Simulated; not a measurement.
Records of electronic-structure calculations.

```
! title: Monolayer T-MgBr2: surface electronic structure
! method: DFT, PBEsol, plane-wave PAW, default files, scalar-relativistic
! program: unnamed code
! settings of one run: cutoff 420 eV, 12×12×1 k-mesh, Fermi-Dirac occupations, smearing width 0.02 eV, photon energies (21.2, 150, 900, 1486.7, 9251.7) eV, gaussian fwhm 0.6 eV, lorentzian fwhm at zero 0.2 eV, lorentzian slope 0.08 eV per eV, sample temperature 300 K, light linear, analyser angle 54.7 deg from the beam (unpolarised) or the polarisation (linear), emission gaussian fwhm 0.8 eV, DOS method Gaussian, spectral half width 0.1 eV, supercell matrix ([1, 0, 0], [0, 1, 0], [0, 0, 1]), primitive lattice ([3.774119, 0.0, 0.0], [-1.88706, 3.268483, 0.0], [0.0, 0.0, 18.13]) Å, paw
! cost: 3 runs, 26 s in all on 2 threads of Arm Neoverse V1, shared host (the runs of this entry)
! notes: The affinity uses the Kohn–Sham gap, which is too small, so the true affinity is lower and the true ionisation potential usually higher.
! ionisation potential: 7.28 eV
! electron affinity (Kohn–Sham): 2.41 eV
CELL_PARAMETERS angstrom
3.77412 0.00000 0.00000
-1.88706 3.26848 0.00000
0.00000 0.00000 18.13000
ATOMIC_POSITIONS crystal
Br 0.33333 0.66667 0.58351
Mg 0.00000 0.00000 0.50000
Br 0.66667 0.33333 0.41649
```

[Logs are printed without paths, hosts, clocks, repeated set-up lines and the standing remarks that a program may print on its own settings, such as how far it seeks lower states.]

[Hosts, paths, dates, database ids (printed as entryN), source tags and the programs' standing remarks are cut or masked in the printed files.]

[Maps of the electrostatic potential energy from the program leave out the sawtooth potential of an applied field or a dipole correction, so their vacuum need not be flat; work functions include it.]
